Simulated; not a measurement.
# Settings and their price: LiCaSi2(111) slab with O (104 atoms)

The cell holds 104 atoms: 24 Li, 24 Ca, 48 Si and 8 O. Its edges and angles: a = 17.677 Å, b = 11.345 Å, c = 22.751 Å, α = 90.0°, β = 90.0°, γ = 98.3°. It derives from LiCaSi2 (Pnma, COD entry). Pnma (COD entry) LiCaSi2 (cell 7.98, 3.8, 10.69, 90, 90, 90), (111) slab of 3 repeat layers, 2 x 1 surface cells, 12 Å of vacuum; 8 O on bridge sites; displaced by a Gaussian of 0.03 Å. Regions: slab, 96 atoms (24 Li, 24 Ca and 48 Si); O adsorbates, 8 atoms (8 O). Vacuum lies along c.

Geometry: as in the input.

Reference run: Kohn-Sham DFT, PBE+D4, PAW (set soft_2), plane waves, cutoff 420 eV, Γ point, fermi-dirac smearing of 0.05 eV.

| Item | Value |
| --- | --- |
| r.m.s. force component | 2.556 eV/Å |
| spacing of highest filled and lowest empty level | 0.0452 eV |
| SCF cycles | 11 |
| time | 14 s on 8 threads of AMD EPYC 9R45, shared host |

Q: Estimate how much each variant changes the results, and its time and memory.
- isolated slab (cell lengthened by the program)
- functional LDA (no dispersion)
- cutoff 250 eV
- scf.lower_state_search = "standard"

Differences are against the plane-wave reference (Kohn-Sham DFT, PBE+D4, PAW (set soft_2), plane waves), whose r.m.s. force component is 2.56 eV/Å. Energies are set beside the reference only for runs with its functional, potentials and electron count. Times are for 8 threads of AMD EPYC 9R45, shared host. The reference's time includes ELF and grids, which some other runs skip.

```tsv
run	Δ force, r.m.s. (meV/Å)	share of r.m.s. force (%)	Δ energy (meV/atom)	cycles	time	host memory (GiB)
reference	-	-	-	11	14 s	5.1
isolated slab (cell lengthened by the program)	3.77	0.148	0.385	12	35 s	9.6
functional LDA (no dispersion)	158	6.17	-	12	13 s	4.7
cutoff 250 eV	80.6	3.16	210	12	7.8 s	2.6
scf.lower_state_search = "standard"	0	0	0	11	13 s	5.1
```

Scf.lower_state_search = "standard" had no effect here: forces stay within 0.002 meV/Å and the energy within 0.002 meV/atom. The change to functional LDA (no dispersion) moves the forces by 158 meV/Å r.m.s. (6.2 %). The setting cutoff 250 eV changes forces by 81 meV/Å r.m.s. The slab bears a dipole and has periodic images along its normal, so a spurious field crosses the vacuum.

[Logs are printed without paths, hosts, clocks, repeated set-up lines and the standing remarks that a program may print on its own settings, such as how far it seeks lower states.]

[Hosts, paths, dates, database ids (printed as entryN), source tags and the programs' standing remarks are cut or masked in the printed files.]
